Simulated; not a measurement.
**SrMnO3: exchange against the Hubbard U, a fit and a prediction**

How does one exchange coupling of SrMnO3 follow the Hubbard U? One row of the series is withheld as a test of the fit.

Program: an electronic-structure code. Level of theory: PBEsol with U = 4 eV on Mn d; plane-wave spin-polarised DFT, collinear, default PAW files, exchange couplings from one run's states. Results are calculated unless marked as measured.

In doubt: warnings of the run leave room for a lower electronic state (in some of the runs), so energies may not be the lowest and differences between runs may mislead.

### Step 1. Starting point

It takes space group P6_3/mmc (No. 194, hexagonal). The conventional cell has a = 5.443 Å, b = 5.443 Å, c = 9.070 Å, α = 90.00°, β = 90.00°, γ = 120.00°. Nearest to Sr lie 12 O at 2.72 to 2.84 Å. Nearest to Sr lie 12 O at 2.72 to 2.76 Å. Nearest to Mn lie 6 O at 1.87 to 1.91 Å. Nearest to O lie 2 Mn at 1.91 Å and 4 Sr at 2.72 to 2.84 Å. O has 2 Mn at 1.87 Å and 4 Sr at 2.72 to 2.76 Å nearest. Farther neighbours and most contacts between anions are not listed.

### Step 2. The reference run

The input, input.yaml:

```yaml
crystal:
  lattice:
    - [5.4434, 0.0, 0.0]
    - [-2.7217, 4.714122683, 0.0]
    - [0.0, 0.0, 9.0704]
  atoms:
    - { symbol: Sr, position: [0.0, 0.0, 0.0] }
    - { symbol: Sr, position: [0.0, 0.0, 0.5] }
    - { symbol: Sr, position: [0.3333333333, 0.6666666667, 0.25] }
    - { symbol: Sr, position: [0.6666666667, 0.3333333333, 0.75] }
    - { symbol: Mn, position: [0.3333333333, 0.6666666667, 0.6122], spin: 2.6 }
    - { symbol: Mn, position: [0.6666666667, 0.3333333333, 0.1122], spin: -2.6 }
    - { symbol: Mn, position: [0.3333333333, 0.6666666667, 0.8878], spin: 2.6 }
    - { symbol: Mn, position: [0.6666666667, 0.3333333333, 0.3878], spin: -2.6 }
    - { symbol: O, position: [0.8193, 0.6386, 0.25] }
    - { symbol: O, position: [0.1807, 0.8193, 0.75] }
    - { symbol: O, position: [0.3614, 0.1807, 0.25] }
    - { symbol: O, position: [0.1807, 0.3614, 0.75] }
    - { symbol: O, position: [0.8193, 0.1807, 0.25] }
    - { symbol: O, position: [0.6386, 0.8193, 0.75] }
    - { symbol: O, position: [0.5, 0.0, 0.0] }
    - { symbol: O, position: [0.5, 0.5, 0.5] }
    - { symbol: O, position: [0.0, 0.5, 0.0] }
    - { symbol: O, position: [0.5, 0.0, 0.5] }
    - { symbol: O, position: [0.5, 0.5, 0.0] }
    - { symbol: O, position: [0.0, 0.5, 0.5] }
magnetization:
  spin_polarized: true
kpoints:
  mp_grid: { grid: [8, 8, 4] }
  band_path:
    path:
      - [0.0, 0.0, 0.0]
      - [0.5, 0.0, 0.0]
      - [0.5, 0.5, 0.0]
      - [0.0, 0.0, 0.0]
      - [0.0, 0.0, 0.5]
      - [0.5, 0.5, 0.5]
      - [0.0, 0.5, 0.0]
    npoints: 11
hamiltonian:
  xc: pbesol
  hubbard:
    sites: [{ species: Mn, l: d, u_eff: 4.0, starting_ns: occupation_matrices }]
    projectors: ortho-atomic
scf:
  occupations: { method: fermi_dirac, width: 0.02 }
  lower_state_search: "off"
output:
  write_bands: true
  eigenstates:
    nscf_kmesh: { grid: [8, 8, 4] }
    top_band: c129
    exchange_couplings: { magnetic: [{ species: Mn }] }
checkpoint:
  read: ground.run
```

Run with:

```bash
> dft run input.yaml --threads 32 --pin off --max-ram 92160MiB --backend cuda --events-out ev --progress --plain --runs-dir out --max-vram 78GiB
```

Numbers of over 12 decimals in the logs are rounded to 6 here.

Log:

```text
[...]
k-point 29 ↓: bands = ["-71.2248", "-71.2008", "-67.9172", "-67.8909", "-40.1775", "-40.0305", "-40.0304", "-40.0048", "-40.0048", "-39.9805", "-37.0003", "-36.7899", "-36.7898", "-36.7802", "-36.7586", "-36.7586", "-22.8784", "-22.8782", "-22.3571", "-22.3507", "-8.1412", "-8.1262", "-7.3123", "-7.3093", "-7.1351", "-7.1009", "-6.9057", "-6.8690", "-6.6952", "-6.6856", "-6.6225", "-6.6218", "-4.8333", "-4.8309", " [...]
Occupation matrices written to <dir>
[key lines of the parts left out:]
SCF converged after 15 iterations
```

The job ended after 37 s (1 × NVIDIA GB200 with 32 threads of Arm Neoverse V2, shared host; peak memory 6 GiB; 4.9 min of CPU time).

The state is antiferromagnetic, the couplings are taken by the formula for constrained moments, and E = −Σ J_ij e_i·e_j over ordered pairs of unit vectors. The series follows the Mn–Mn pairs at 3.74 Å that are the strongest in this run. The other runs read the same saved state with another U_eff and converge it again.

### Step 3. The series

| U (eV) | J (meV) | mean-field temperature (K) | largest moment (μB) | cheapest rotation on the mesh | gap |
| --- | --- | --- | --- | --- | --- |
| 0 | -24.43 | 628 | 2.22 | negative | open |
| 2.4 | ? | ? | ? | ? | ? |
| 4 | -11.44 | 257 | 2.57 | not negative | open |
| 5.6 | -7.52 | 200 | 2.72 | not negative | open |

The cheapest rotation is the lowest energy of a small turn of the moments; a negative one marks a state that is not the lowest by its couplings. Wanted: J at U = 2.4 eV.

### Step 4. The fit

As a first guess: antiferromagnetic exchange by virtual hops, direct or through an anion, goes as t²/(U + Δ) in its simplest form, with a hopping t and an offset Δ that U does not change. Then 1/|J| is a straight line in U: 1/|J| = a + b U.

| x = U | y = 1/\|J\| | x − x̄ | y − ȳ | fit |
| --- | --- | --- | --- | --- |
| 0 | 0.04093 | -3.20 | -0.0462 | 0.03748 |
| 4 | 0.08741 | 0.800 | 3.0e-4 | 0.09952 |
| 5.6 | 0.1330 | 2.4 | 0.0459 | 0.1243 |

With x̄ = 3.200 and ȳ = 0.08711, least squares gives b = Σ(x − x̄)(y − ȳ)/Σ(x − x̄)² = 0.01551 and a = ȳ − b x̄ = 0.03748. At x = 2.4 the line gives y = 0.07470, so J = -13.4 meV.

### Step 5. Results

| Item | Value |
| --- | --- |
| J predicted by the fit | -13.4 meV |
| J of the withheld run | -15.6 meV |
| mean-field temperature of the withheld run | 361 K |
| largest moment of the withheld run | 2.43 μB |
| its cheapest rotation and gap | negative, open |

In words: The fit predicts -13.4 meV, and the withheld run gave -15.6 meV: a miss of 14 %. The line holds the rows used within 13 % of J, so the simple law is only rough over this range. No offset Δ is read from this fit. A straight line in J itself holds these rows as well or better (within 6 %), so the series does not single out the hopping form. In 2 of the 4 runs the program gave no Tyablikov temperature (state not lowest). Where the cheapest rotation is negative the state is not the lowest by its own couplings, or nearly so, and the mean-field temperature can be that of another order; the fit is made on J alone.

What this leaves open: Leaving out the upper third of the empty bands moves the rigid couplings by up to 4.1 % in these runs, a measure of how firm the rows are. Temperatures are mean-field values for classical spins, which lie above the model's own transition. Against total energies, these couplings put the other orders at 21 meV («antiferro q=(0,1/2,1/2) +−+−+−−+», self-consistent 20), 44 meV («antiferro q=(0,1/2,1/2) +−+−−++−», self-consistent 43), 65 meV («ferro ++++», self-consistent 67) and 74 meV («antiferro +−−+», self-consistent 72) a magnetic atom above «antiferro +−+−» (free energies at a smearing of 0.02 eV; pairs out to 9.1 Å, the last 1 Å of which moves the sums by up to 0.28 meV; q in fractions of the reciprocal vectors of the smallest cell). The cell is a database entry; whether it is the phase that this substance takes at low temperature was not checked, so the results belong to this structure alone. The program's own search for lower states was off in the run that this rests on.

[Logs and program files are shortened in this print: banners, set-up blocks, solver, clock and traceback lines can be left out without a mark of their own.]

[Logs are printed without paths, hosts, clocks, repeated set-up lines and the standing remarks that a program may print on its own settings, such as how far it seeks lower states.]

[Hosts, paths, dates, database ids (printed as entryN), source tags and the programs' standing remarks are cut or masked in the printed files.]

[Where a cell is said to come from a database of computed structures, the database is the Materials Project.]
